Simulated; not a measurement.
## Sensitivity of the G0W0 gap of Zr3N4 (I-43d)

Aim: change settings of a G0W0 run on Zr3N4 (I-43d) and see what moves.

Calculated with an electronic-structure code; G0W0 on PBE, plane waves, PAW; PAW set soft_1.

Most raw output is cut from this account.

**1. The starting structure**

The structure is cubic, space group I-43d (No. 220). Conventional cell: a = 6.740 Å, b = 6.740 Å, c = 6.740 Å, α = 90.00°, β = 90.00°, γ = 90.00°. Zr has 8 N at 2.19 to 2.49 Å nearest. Nearest to N lie 6 Zr at 2.19 to 2.49 Å. Farther neighbours and most contacts between anions are not listed.

As a file:

```cif
data_structure
_symmetry_space_group_name_H-M 'P 1'
_symmetry_Int_Tables_number 1
_cell_length_a 5.8370
_cell_length_b 5.8370
_cell_length_c 5.8370
_cell_angle_alpha 109.471
_cell_angle_beta 109.471
_cell_angle_gamma 109.471
_cell_volume 153.09
loop_
_atom_site_label
_atom_site_type_symbol
_atom_site_fract_x
_atom_site_fract_y
_atom_site_fract_z
_atom_site_occupancy
Zr1 Zr 0.25000 0.62500 0.37500 1
Zr2 Zr 0.37500 0.25000 0.62500 1
Zr3 Zr 0.75000 0.87500 0.12500 1
Zr4 Zr 0.12500 0.75000 0.87500 1
Zr5 Zr 0.62500 0.37500 0.25000 1
Zr6 Zr 0.87500 0.12500 0.75000 1
N7 N 0.12600 0.12600 0.12600 1
N8 N 0.87400 0.50000 0.00000 1
N9 N 0.50000 0.00000 0.37400 1
N10 N 0.00000 0.87400 0.50000 1
N11 N 0.37400 0.50000 0.00000 1
N12 N 0.62600 0.62600 0.62600 1
N13 N 0.00000 0.37400 0.50000 1
N14 N 0.50000 0.00000 0.87400 1
```

The cell and positions come from the Crystallography Open Database and are kept as given unless a step says otherwise.

**2. The base run: 2×2×2 mesh, 390 empty bands, screening to 108 eV, PAW set soft_1 files**

G0W0 replaces the xc potential by the self-energy, built once from these orbitals. Only a window of levels is corrected, while the sums run over the empty bands that the input names. This step takes PAW set soft_1 files.

input.yaml reads:

```yaml
crystal:
  lattice:
    - [-3.37, 3.37, 3.37]
    - [3.37, -3.37, 3.37]
    - [3.37, 3.37, -3.37]
  atoms:
    - { symbol: Zr, position: [0.25, 0.625, 0.375] }
    - { symbol: Zr, position: [0.375, 0.25, 0.625] }
    - { symbol: Zr, position: [0.75, 0.875, 0.125] }
    - { symbol: Zr, position: [0.125, 0.75, 0.875] }
    - { symbol: Zr, position: [0.625, 0.375, 0.25] }
    - { symbol: Zr, position: [0.875, 0.125, 0.75] }
    - { symbol: "N", position: [0.126, 0.126, 0.126] }
    - { symbol: "N", position: [0.874, 0.5, 0.0] }
    - { symbol: "N", position: [0.5, 0.0, 0.374] }
    - { symbol: "N", position: [0.0, 0.874, 0.5] }
    - { symbol: "N", position: [0.374, 0.5, 0.0] }
    - { symbol: "N", position: [0.626, 0.626, 0.626] }
    - { symbol: "N", position: [0.0, 0.374, 0.5] }
    - { symbol: "N", position: [0.5, 0.0, 0.874] }
kpoints:
  mp_grid: { grid: [2, 2, 2] }
hamiltonian:
  xc: pbe
  pseudopotentials: { kind: paw, paw: { folder: soft_1 } }
scf:
  occupations: { method: fixed }
gw:
  n_empty_bands: 390
  ecut_chi: 108
  qp_bands: [v4, c4]
  qp_kpoints: band_edges
  screening: { model: contour_deformation }
```

The run is started by

```console
> dft run input.yaml --threads 2 --pin off --max-ram 73728MiB --backend cuda --events-out ev --progress --plain --runs-dir out --devices 1 --max-vram 13GiB
```

It took 7.2 s on 1 × NVIDIA H100 80GB HBM3 (shared by 6 runs) with 2 threads of AMD EPYC 7R13 (Zen 3), shared host; peak memory 1.2 GiB.

Numbers from this step:

| Item | Value |
| --- | --- |
| bands summed | 446 |
| RPA ε∞ on this mesh (eigenvalues) | 12.76, 12.76, 12.76 |
| plane waves in the screening matrix | 381 |
| q-points in the mesh | 8 |
| G0W0 gap on the mesh | 1.100 eV |
| k of the valence top | 0, 0, 0 |
| k of the conduction bottom | 0, 0, 0 |
| starting gap on the mesh | 0.6894 eV |
| Z at the valence top | 0.7530 |
| Z at the conduction bottom | 0.7900 |
| least direct G0W0 gap on the computed points | 1.100 eV |

The gap on the mesh goes from 0.69 eV to 1.10 eV, a correction of +0.41 eV. Between the two edge states, bare exchange in place of the xc potential would open the gap by 7.93 eV, and correlation takes back 7.52 eV.

**3. Variant: fewer bands**

input.yaml: that of step 2 with these lines changed.

```diff
@@ -28,4 +28,4 @@
 gw:
-  n_empty_bands: 390
-  ecut_chi: 108
+  n_empty_bands: 115
+  ecut_chi: 60
   qp_bands: [v4, c4]
```

Elapsed: 5.6 s, on 1 × NVIDIA H100 80GB HBM3 (shared by 6 runs) with 2 threads; peak memory 1.1 GiB; 4.6 s of CPU time.

Against the base:

| setting | base | variant |
| --- | --- | --- |
| empty bands | 390 | 115 |
| screening cutoff (eV) | 108 | 60 |

| quantity | variant | base |
| --- | --- | --- |
| starting gap on the mesh | 0.689 | 0.689 |
| G0W0 gap on the mesh | 1.059 | 1.100 |
| least direct G0W0 gap on the computed points | 1.059 | 1.100 |
| Z at the valence top | 0.761 | 0.753 |
| Z at the conduction bottom | 0.796 | 0.790 |

**4. Variant: all filled levels at the zone centre**

input.yaml: that of step 3 with these lines changed.

```diff
@@ -28,6 +28,6 @@
 gw:
-  n_empty_bands: 115
-  ecut_chi: 60
-  qp_bands: [v4, c4]
-  qp_kpoints: band_edges
+  n_empty_bands: 347
+  ecut_chi: 100
+  qp_bands: [lowest, c2]
+  qp_kpoints: [[0, 0, 0]]
   screening: { model: contour_deformation }
```

Wall time 6.8 s (1 × NVIDIA H100 80GB HBM3 (shared by 6 runs) with 2 threads); peak memory 1.2 GiB; 6.1 s of CPU time.

Absolute levels on the run's own zero. QP, by row, the first 40 of 58 rows:

| k index | band | KS (eV) | Sigma_x (eV) | Sigma_c (eV) | Vxc (eV) | Z | QP linearised (eV) | QP (eV) | source | doubts |
| --- | --- | --- | --- | --- | --- | --- | --- | --- | --- | --- |
| 0 | 1 | -32.39 | -41.76 | 13.05 | -28.05 | 0.6496 | -33.07 | -33.06 | root |  |
| 0 | 2 | -32.25 | -41.9 | 12.97 | -28.25 | 0.6613 | -32.93 | -32.92 | root |  |
| 0 | 3 | -32.25 | -41.9 | 12.97 | -28.25 | 0.6613 | -32.93 | -32.92 | root |  |
| 0 | 4 | -32.25 | -41.9 | 12.97 | -28.25 | 0.6613 | -32.93 | -32.92 | root |  |
| 0 | 5 | -32.2 | -41.94 | 12.95 | -28.31 | 0.6647 | -32.89 | -32.87 | root |  |
| 0 | 6 | -32.2 | -41.94 | 12.95 | -28.31 | 0.6647 | -32.89 | -32.87 | root |  |
| 0 | 7 | -10.96 | -32.9 | 7.904 | -24.21 | 0.7399 | -11.77 | -11.75 | root |  |
| 0 | 8 | -10.96 | -32.9 | 7.904 | -24.21 | 0.7399 | -11.77 | -11.75 | root |  |
| 0 | 9 | -10.96 | -32.9 | 7.904 | -24.21 | 0.7399 | -11.77 | -11.75 | root |  |
| 0 | 10 | -10.86 | -33.05 | 7.903 | -24.32 | 0.753 | -11.71 | -11.68 | root |  |
| 0 | 11 | -10.86 | -33.05 | 7.903 | -24.32 | 0.753 | -11.71 | -11.68 | root |  |
| 0 | 12 | -10.86 | -33.05 | 7.903 | -24.32 | 0.753 | -11.71 | -11.68 | root |  |
| 0 | 13 | -10.76 | -32.94 | 7.665 | -24.47 | 0.7257 | -11.58 | -11.56 | root |  |
| 0 | 14 | -10.33 | -33.4 | 7.509 | -25.05 | 0.76 | -11.2 | -11.18 | root |  |
| 0 | 15 | -10.33 | -33.4 | 7.509 | -25.05 | 0.76 | -11.2 | -11.18 | root |  |
| 0 | 16 | -10.33 | -33.4 | 7.509 | -25.05 | 0.76 | -11.2 | -11.18 | root |  |
| 0 | 17 | -10.27 | -33.32 | 7.374 | -25.15 | 0.7316 | -11.09 | -11.07 | root |  |
| 0 | 18 | -10.27 | -33.32 | 7.374 | -25.15 | 0.7316 | -11.09 | -11.07 | root |  |
| 0 | 19 | -10.04 | -33.58 | 7.301 | -25.47 | 0.7432 | -10.87 | -10.85 | root |  |
| 0 | 20 | -10.04 | -33.58 | 7.301 | -25.47 | 0.7432 | -10.87 | -10.85 | root |  |
| 0 | 21 | -10.04 | -33.58 | 7.301 | -25.47 | 0.7432 | -10.87 | -10.85 | root |  |
| 0 | 22 | -10.03 | -33.64 | 7.345 | -25.46 | 0.7594 | -10.89 | -10.87 | root |  |
| 0 | 23 | -10.03 | -33.64 | 7.345 | -25.46 | 0.7594 | -10.89 | -10.87 | root |  |
| 0 | 24 | -10.03 | -33.64 | 7.345 | -25.46 | 0.7594 | -10.89 | -10.87 | root |  |
| 0 | 25 | 0.9521 | -27.32 | 9.242 | -17.78 | 0.5933 | 0.6456 | 0.6507 | root | z_under_floor |
| 0 | 26 | 1.939 | -27.62 | 8.869 | -18.38 | 0.6343 | 1.558 | 1.565 | root |  |
| 0 | 27 | 3.456 | -28.33 | 8.091 | -19.75 | 0.7121 | 2.959 | 2.968 | root |  |
| 0 | 28 | 3.456 | -28.33 | 8.091 | -19.75 | 0.7121 | 2.959 | 2.968 | root |  |
| 0 | 29 | 3.456 | -28.33 | 8.091 | -19.75 | 0.7121 | 2.959 | 2.968 | root |  |
| 0 | 30 | 3.51 | -28.15 | 8.176 | -19.48 | 0.7099 | 3.004 | 3.014 | root |  |
| 0 | 31 | 3.51 | -28.15 | 8.176 | -19.48 | 0.7099 | 3.004 | 3.014 | root |  |
| 0 | 32 | 3.51 | -28.15 | 8.176 | -19.48 | 0.7099 | 3.004 | 3.014 | root |  |
| 0 | 33 | 10.48 | -20.57 | 4.8 | -15.64 | 0.6912 | 10.35 | 10.35 | root |  |
| 0 | 34 | 10.48 | -20.57 | 4.8 | -15.64 | 0.6912 | 10.35 | 10.35 | root |  |
| 0 | 35 | 10.5 | -20.4 | 4.604 | -15.66 | 0.7064 | 10.36 | 10.36 | root |  |
| 0 | 36 | 10.5 | -20.4 | 4.604 | -15.66 | 0.7064 | 10.36 | 10.36 | root |  |
| 0 | 37 | 10.5 | -20.4 | 4.604 | -15.66 | 0.7064 | 10.36 | 10.36 | root |  |
| 0 | 38 | 11.44 | -20.67 | 4.353 | -16.28 | 0.6913 | 11.4 | 11.4 | root |  |
| 0 | 39 | 11.44 | -20.67 | 4.353 | -16.28 | 0.6913 | 11.4 | 11.4 | root |  |
| 0 | 40 | 11.8 | -21.37 | 4.164 | -17.06 | 0.7201 | 11.65 | 11.65 | root |  |

Against the base:

| setting | base | variant |
| --- | --- | --- |
| empty bands | 390 | 347 |
| screening cutoff (eV) | 108 | 100 |
| levels asked | v4 to c4 | lowest to c2 |
| points asked | band edges | [[0, 0, 0]] |

**5. Summary of results**

```
base                                 : 1.10 eV, 7.2 s
fewer bands                          : 1.06 eV, 5.6 s
all filled levels at the zone centre : direct gap at the listed points 1.08 eV, 6.8 s
```

Fewer bands: the gap moves by −0.04 eV; such settings are too crude to quote. The variant differs from the base in empty bands and screening cutoff together, so the change can't be laid to one of them. All filled levels at the zone centre: only the listed points were computed; the least direct gap there is 1.08 eV, with empty bands, screening cutoff, levels asked and points asked changed against the base. All runs here use a coarse mesh and modest cutoffs; they test settings and are not final values. The 2×2×2 mesh is coarse for this cell (its supercell is 12 Å along the shortest edge). The RPA ε∞ on it, from the PBE start, is 12.76; such meshes misread the long-range screening, most where the gap is narrow. The many-body steps are scalar-relativistic: spin-orbit coupling is not in them.

[Paths, hosts, dates, memory and timing lines, banners, echoed tables and standing remarks are left out of the program output.]

[Logs are printed without paths, hosts, clocks, repeated set-up lines and the standing remarks that a program may print on its own settings, such as how far it seeks lower states.]

[Runs of the session that timed out or met a known fault of the program may be left out.]

[Cells called generated may have been cut or substituted from an entry of the Crystallography Open Database or the Materials Project.]

[Hosts, paths, dates, database ids (printed as entryN), source tags and the programs' standing remarks are cut or masked in the printed files.]
